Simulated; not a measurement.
Li2HfF6 (P-31m): how ε∞ follows the gap

The empty bands of Li2HfF6 (P-31m) are shifted up rigidly by Δ, and ε∞ along x is computed for each shift. x, y and z are the Cartesian axes of the input cell.

Cell: a, b, c = 4.975, 4.975, 4.645 Å (primitive vectors), 9 atoms.

Method: r2SCAN, independent particles, k-mesh 6×6×5 with interpolation inside its cells, Gaussian parameter 0.1 eV.

Launch of the response step: `dft run input.yaml --threads 4 --pin off --max-ram 8192MiB --backend cpu --events-out ev --progress --plain --runs-dir out`. The series took 14.4 min in all, on 4 threads of AMD EPYC (Zen 3), on a shared host.

```
Δ (eV)  ε∞ along x
  0.00       2.329
  0.40       2.295
  0.80       2.262
  1.20       2.232
  1.60       2.203
  2.00           ?
```

With one effective transition at E₀ and fixed dipole strength, ε∞ − 1 = A/(E₀ + Δ), so 1/(ε∞ − 1) is linear in Δ.

Working, on the rows shown:

| x = Δ (eV) | y = 1/(ε∞ − 1) |
| --- | --- |
| 0 | 0.752445 |
| 0.4 | 0.772201 |
| 0.8 | 0.792393 |
| 1.2 | 0.811688 |
| 1.6 | 0.831255 |

Means: x̄ = 0.8, ȳ = 0.792. Σ(x − x̄)(y − ȳ) = 0.07884, Σ(x − x̄)² = 1.6. Slope = 0.07884 / 1.6 = 0.04928; intercept = ȳ − slope · x̄ = 0.75258. Turned back into ε∞ along x, the line misses the rows shown by at most 0.00063.

**Question.** Predict the last column of the withheld row from the fit.

**Answer.** At x = 2 the line gives y = 0.85113, that is 2.175. The run gave 2.175, so the extrapolation holds to the digits printed.

Refitted with all rows, the slope is 0.04925 and the intercept 0.75259. These give E₀ = intercept/slope = 15.3 eV, far above the least direct gap of 8.38 eV: most of the screening comes from transitions well over the edge. Over the first step ε∞ falls by 4 % per eV. Excitons are left out and so are local fields; r2SCAN gaps are as a rule too small. Spin-orbit coupling is left out.

[Logs are printed without paths, hosts, clocks, repeated set-up lines and the standing remarks that a program may print on its own settings, such as how far it seeks lower states.]
